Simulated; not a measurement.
# Collinear magnetic orders of CoTe2 (Mattagamite), part 2 of 2

A self-consistent run ends on one state, which hangs on the start. Several orders of CoTe2 (Mattagamite) are therefore started and their energies compared.

Plane-wave spin-polarised DFT; first run at PBE with U = 3.5 eV on Co d; each input names its own settings.

So far, largest site moment (μB): step 2 (run 1 (ferro ++)) 1.27; step 3 (run 2 (antiferro +−)) 1.23; step 4 (run 3 (antiferro q=(1/2,1/2,0) +−+−)) 1.29.

The database entry behind the starting cell is an old determination (1938), so it need not match the best structure at ambient conditions.

In doubt: couplings from runs with rigid moments are approximate, which bears on exchange couplings and what follows from them.

### Step 5. Order 4, typed as antiferro q=(1/2,0,1/2) +−+−

Level of this step: PBE with U = 3.5 eV on Co d; plane-wave spin-polarised DFT, collinear, default PAW files, self-consistent single point.

A self-consistent run from these starting moments shows which magnetic state they lead to.

The shells start from the occupation matrices of the lowest run so far, in the hope that the orders share one orbital state.

The cell is doubled to 12 atoms to hold this order.

This run holds the same structure in another cell (b 8.232 → 6.298 Å, c 3.882 → 6.570 Å, β 90.0 → 36.2°, γ 49.9 → 90.0°).

input.yaml

```yaml
crystal:
  lattice:
    - [10.602, 0.0, 0.0]
    - [0.0, 6.298, 0.0]
    - [5.301, 0.0, 3.882]
  atoms:
    - { symbol: Co, position: [0.0, 0.0, 0.0], spin: 3.0 }
    - { symbol: Co, position: [0.5, 0.0, 0.0], spin: -3.0 }
    - { symbol: Co, position: [0.0, 0.5, 0.5], spin: 3.0 }
    - { symbol: Co, position: [0.5, 0.5, 0.5], spin: -3.0 }
    - { symbol: Te, position: [0.11, 0.36, 0.0] }
    - { symbol: Te, position: [0.61, 0.36, 0.0] }
    - { symbol: Te, position: [0.89, 0.86, 0.5] }
    - { symbol: Te, position: [0.39, 0.86, 0.5] }
    - { symbol: Te, position: [0.39, 0.64, 0.0] }
    - { symbol: Te, position: [0.89, 0.64, 0.0] }
    - { symbol: Te, position: [0.11, 0.14, 0.5] }
    - { symbol: Te, position: [0.61, 0.14, 0.5] }
magnetization:
  spin_polarized: true
kpoints:
  mp_grid: { grid: [4, 4, 6] }
hamiltonian:
  xc: pbe
  hubbard:
    occupation_matrices:
      a0_more:
        matrix:
          - [0.9352, 0.0, 0.0, -0.026, 0.0367]
          - [0.0, 0.9062, 0.0276, 0.0, 0.0]
          - [0.0, 0.0276, 0.9373, 0.0, 0.0]
          - [-0.026, 0.0, 0.0, 0.936, 0.0243]
          - [0.0367, 0.0, 0.0, 0.0243, 0.9217]
      a0_less:
        matrix:
          - [0.8155, 0.0, 0.0, -0.1489, 0.2244]
          - [0.0, 0.405, 0.2747, 0.0, 0.0]
          - [0.0, 0.2747, 0.7744, 0.0, 0.0]
          - [-0.1489, 0.0, 0.0, 0.7626, 0.2189]
          - [0.2244, 0.0, 0.0, 0.2189, 0.6038]
      a1_more:
        matrix:
          - [0.9352, 0.0, 0.0, -0.026, -0.0367]
          - [0.0, 0.9062, -0.0276, 0.0, 0.0]
          - [0.0, -0.0276, 0.9373, 0.0, 0.0]
          - [-0.026, 0.0, 0.0, 0.936, -0.0243]
          - [-0.0367, 0.0, 0.0, -0.0243, 0.9217]
      a1_less:
        matrix:
          - [0.8155, 0.0, 0.0, -0.1489, -0.2244]
          - [0.0, 0.405, -0.2747, 0.0, 0.0]
          - [0.0, -0.2747, 0.7744, 0.0, 0.0]
          - [-0.1489, 0.0, 0.0, 0.7626, -0.2189]
          - [-0.2244, 0.0, 0.0, -0.2189, 0.6038]
    sites:
      - { site: 0, l: d, u_eff: 3.5, starting_ns: [{ spin: up, occupation_matrix: a0_more }, { spin: down, occupation_matrix: a0_less }] }
      - { site: 1, l: d, u_eff: 3.5, starting_ns: [{ spin: up, occupation_matrix: a0_less }, { spin: down, occupation_matrix: a0_more }] }
      - { site: 2, l: d, u_eff: 3.5, starting_ns: [{ spin: up, occupation_matrix: a1_more }, { spin: down, occupation_matrix: a1_less }] }
      - { site: 3, l: d, u_eff: 3.5, starting_ns: [{ spin: up, occupation_matrix: a1_less }, { spin: down, occupation_matrix: a1_more }] }
scf:
  occupations: { method: fermi_dirac, width: 0.1 }
  lower_state_search: "off"
checkpoint:
  write: ground.run
  compress: false
  write_wavefunctions: false
  write_every: 100000
```

Command:

```
> dft run input.yaml --threads 4 --pin off --max-ram 8192MiB --backend cpu --events-out ev --progress --plain --runs-dir out
```

Numbers of over 12 decimals in the logs are rounded to 6 here.

Output:

```text
[...]
Crystal: 12 atoms, lattice volume = 259.207 Å³
Basis set: ecut = 420 eV, 5069 PW (Γ)
Bands: 125, of which v1, the nominal top of the filled ones, is band 98 counted from 1 (97 counted from 0)
Symmetry: 4 space group operations
[...]
k-points: 42 of 96
[...]
Starting moments: Σ|m| = 12 μB on 4 of 12 sites
[...]
Free energy (F): -76337.808118 eV
[...]
Internal energy: -76337.628727 eV  (E = F + TS)
E sigma→0 (E₀):  -76337.718422 eV
Entropy (-TS):   -0.179391 eV (-14.949 meV/atom)
Fermi energy:    13.380253 eV
[...]
--- Specified on-site occupations, and those of the state reported ---
  electrons in the specified blocks: 31.9908 specified, 31.9920 found
[...]
Occupation matrices written to <dir>
[key lines of the parts left out:]
SCF converged after 17 iterations
Magnetization: 0.0000 μB (98.0000 up, 98.0000 down)
```

It took 50 s on 4 threads of Arm Neoverse V1, shared host; peak memory 2.4 GiB.

The run ends antiferromagnetic, with moments up to 1.27 μB, 40.4 meV an atom above the first run in free energy.

### Step 6. Start 5: antiferro q=(0,1/2,0) +−+−

A self-consistent run from these starting moments shows which magnetic state they lead to.

To compare like with like, the orbital state of the lowest run so far is carried over.

The cell is doubled to 12 atoms to hold this order.

This run holds the same structure in another cell (a 10.602 → 5.301 Å, b 6.298 → 12.596 Å, c 6.570 → 3.882 Å, β 36.2 → 90.0°).

input.yaml, the sections that differ from step 5:

```yaml
crystal:
  lattice:
    - [5.301, 0.0, 0.0]
    - [0.0, 12.596, 0.0]
    - [0.0, 0.0, 3.882]
  atoms:
    - { symbol: Co, position: [0.0, 0.0, 0.0], spin: 3.0 }
    - { symbol: Co, position: [0.0, 0.5, 0.0], spin: -3.0 }
    - { symbol: Co, position: [0.5, 0.25, 0.5], spin: 3.0 }
    - { symbol: Co, position: [0.5, 0.75, 0.5], spin: -3.0 }
    - { symbol: Te, position: [0.22, 0.18, 0.0] }
    - { symbol: Te, position: [0.22, 0.68, 0.0] }
    - { symbol: Te, position: [0.28, 0.43, 0.5] }
    - { symbol: Te, position: [0.28, 0.93, 0.5] }
    - { symbol: Te, position: [0.78, 0.32, 0.0] }
    - { symbol: Te, position: [0.78, 0.82, 0.0] }
    - { symbol: Te, position: [0.72, 0.07, 0.5] }
    - { symbol: Te, position: [0.72, 0.57, 0.5] }
kpoints:
  mp_grid: { grid: [4, 2, 6] }
# magnetization, hamiltonian, scf, checkpoint: as in step 5
```

Output:

```text
[...]
Crystal: 12 atoms, lattice volume = 259.207 Å³
Basis set: ecut = 420 eV, 5087 PW (Γ)
Bands: 125, of which v1, the nominal top of the filled ones, is band 98 counted from 1 (97 counted from 0)
Symmetry: 4 space group operations
[...]
k-points: 24 of 48 (time reversal used)
[...]
Starting moments: Σ|m| = 12 μB on 4 of 12 sites
[...]
Free energy (F): -76337.908342 eV
[...]
Internal energy: -76337.718297 eV  (E = F + TS)
E sigma→0 (E₀):  -76337.813319 eV
Entropy (-TS):   -0.190044 eV (-15.837 meV/atom)
Fermi energy:    13.357539 eV
[...]
--- Specified on-site occupations, and those of the state reported ---
  electrons in the specified blocks: 31.9908 specified, 32.0056 found
[...]
Occupation matrices written to <dir>
[key lines of the parts left out:]
SCF converged after 17 iterations
Magnetization: 0.0000 μB (98.0000 up, 98.0000 down)
```

Run time: 40 s. Hardware: 4 threads; peak memory 1.7 GiB.

The run ends antiferromagnetic, with moments up to 1.24 μB, 32.0 meV an atom above the first run in free energy.

### Step 7. Start 6: antiferro q=(0,1/2,1/2) +−+−

To compare like with like, the orbital state of the lowest run so far is carried over.

The cell is doubled to 12 atoms to hold this order.

This run holds the same structure in another cell (c 3.882 → 7.398 Å, α 90.0 → 31.6°).

Edit input.yaml of step 6 so:

```diff
@@ -4,3 +4,3 @@
     - [0.0, 12.596, 0.0]
-    - [0.0, 0.0, 3.882]
+    - [0.0, 6.298, 3.882]
   atoms:
@@ -8,12 +8,12 @@
     - { symbol: Co, position: [0.0, 0.5, 0.0], spin: -3.0 }
-    - { symbol: Co, position: [0.5, 0.25, 0.5], spin: 3.0 }
-    - { symbol: Co, position: [0.5, 0.75, 0.5], spin: -3.0 }
+    - { symbol: Co, position: [0.5, 0.0, 0.5], spin: 3.0 }
+    - { symbol: Co, position: [0.5, 0.5, 0.5], spin: -3.0 }
     - { symbol: Te, position: [0.22, 0.18, 0.0] }
     - { symbol: Te, position: [0.22, 0.68, 0.0] }
-    - { symbol: Te, position: [0.28, 0.43, 0.5] }
-    - { symbol: Te, position: [0.28, 0.93, 0.5] }
+    - { symbol: Te, position: [0.28, 0.18, 0.5] }
+    - { symbol: Te, position: [0.28, 0.68, 0.5] }
     - { symbol: Te, position: [0.78, 0.32, 0.0] }
     - { symbol: Te, position: [0.78, 0.82, 0.0] }
-    - { symbol: Te, position: [0.72, 0.07, 0.5] }
-    - { symbol: Te, position: [0.72, 0.57, 0.5] }
+    - { symbol: Te, position: [0.72, 0.82, 0.5] }
+    - { symbol: Te, position: [0.72, 0.32, 0.5] }
 magnetization:
@@ -21,3 +21,3 @@
 kpoints:
-  mp_grid: { grid: [4, 2, 6] }
+  mp_grid: { grid: [4, 4, 6] }
 hamiltonian:
```

Output:

```text
[...]
Crystal: 12 atoms, lattice volume = 259.207 Å³
Basis set: ecut = 420 eV, 5073 PW (Γ)
Bands: 125, of which v1, the nominal top of the filled ones, is band 98 counted from 1 (97 counted from 0)
Symmetry: 4 space group operations
[...]
k-points: 42 of 96
[...]
Starting moments: Σ|m| = 12 μB on 4 of 12 sites
[...]
Free energy (F): -76337.790752 eV
[...]
Internal energy: -76337.620280 eV  (E = F + TS)
E sigma→0 (E₀):  -76337.705516 eV
Entropy (-TS):   -0.170473 eV (-14.206 meV/atom)
Fermi energy:    13.368417 eV
[...]
--- Specified on-site occupations, and those of the state reported ---
  electrons in the specified blocks: 31.9908 specified, 31.9947 found
[...]
Occupation matrices written to <dir>
[key lines of the parts left out:]
SCF converged after 17 iterations
Magnetization: 0.0000 μB (98.0000 up, 98.0000 down)
```

Elapsed: 46 s, on 4 threads; peak memory 2.4 GiB; 3.1 min of CPU time.

The run ends antiferromagnetic, with moments up to 1.24 μB, 41.8 meV an atom above the first run in free energy.

### Step 8. Energies of the orders

Lowest of the starts tried; no proof of the ground state. Ranking, by row:

| typed order | final state | order kept | energy over the lowest (meV an atom) | energy (meV a magnetic atom) | largest moment (μB) | net moment (μB a cell) | atoms |
| --- | --- | --- | --- | --- | --- | --- | --- |
| ferro ++ | ferromagnetic | yes | 0 | 0 | 1.274 | 2.012 | 6 |
| antiferro q=(0,1/2,0) +-+- | antiferromagnetic | yes | 32.04 | 96.12 | 1.237 | 0 | 12 |
| antiferro q=(1/2,1/2,0) +-+- | antiferromagnetic | yes | 36.9 | 110.7 | 1.289 | 0 | 12 |
| antiferro q=(1/2,0,1/2) +-+- | antiferromagnetic | yes | 40.39 | 121.2 | 1.266 | 0 | 12 |
| antiferro q=(0,1/2,1/2) +-+- | antiferromagnetic | yes | 41.84 | 125.5 | 1.24 | 0 | 12 |
| antiferro +- | antiferromagnetic | yes | 45.2 | 135.6 | 1.226 | 0 | 6 |

### Step 9. Check by the couplings

Couplings from a run on the lowest state (rigid moments), the nearest shells, then any above a tenth of the largest J:

```csv
pair,distance (Å),mean J (meV),range within the shell (meV)
Co–Co,3.88,6.25,0
Co–Co,4.55,5.81,0
Co–Co,5.30,0.387,0
Co–Co,6.30,0.441,0
Co–Co,6.57,1.61,0
Co–Co,7.13,0.323,0
Co–Co,7.40,1.46,0
Co–Co,7.76,2.36,0
Co–Co,8.23,1.05,1.9
```

With E = −Σ J e·e over ordered pairs, summed pair by pair out to 11.41 Å, the orders cost (meV a magnetic atom):

```
                 typed order  self-consistent  from the couplings
                    ferro ++              0.0                 0.0
  antiferro q=(0,1/2,0) +-+-             96.1                75.3
antiferro q=(1/2,1/2,0) +-+-            110.7                79.6
antiferro q=(1/2,0,1/2) +-+-            121.2                98.1
antiferro q=(0,1/2,1/2) +-+-            125.5               100.4
                antiferro +-            135.6               102.9
```

### Step 10. Results

```json
{
 "lowest state found": "ferromagnetic (typed ferro ++)",
 "largest site moment in that state": "1.27 μB",
 "net moment a cell in that state": "2.01 μB",
 "next state": "antiferromagnetic, 96.1 meV a magnetic atom higher"
}
```

In words: Of the runs that finished, the ferromagnetic state from the start «ferro ++» lies lowest, with moments up to 1.27 μB, 96 meV a magnetic atom below the next, an antiferromagnetic state. The couplings rank the orders as the self-consistent runs do; the largest miss is 32.7 meV, on an order at 136 meV.

Caveats: The k meshes of the cells are not all equivalent, which blurs small differences. Only free energies at a smearing of 0.1 eV are compared; with states at the Fermi level the differences shift at zero width. Only 6 distinct collinear end states were compared; further patterns, canted and longer-period orders are not in the ranking. The cell is a database entry; whether it is the phase that this substance takes at low temperature was not checked, so the results belong to this structure alone. This state has no gap, for one spin at least. Whether the real crystal is a metal was not checked: correlation or a distortion that this level or cell lacks can open a gap in such compounds, and a U can create order in a metal.

[Logs and program files are shortened in this print: banners, set-up blocks, solver, clock and traceback lines can be left out without a mark of their own.]

[Logs are printed without paths, hosts, clocks, repeated set-up lines and the standing remarks that a program may print on its own settings, such as how far it seeks lower states.]

[Hosts, paths, dates, database ids (printed as entryN), source tags and the programs' standing remarks are cut or masked in the printed files.]

[Where a cell is said to come from a database of computed structures, the database is the Materials Project.]
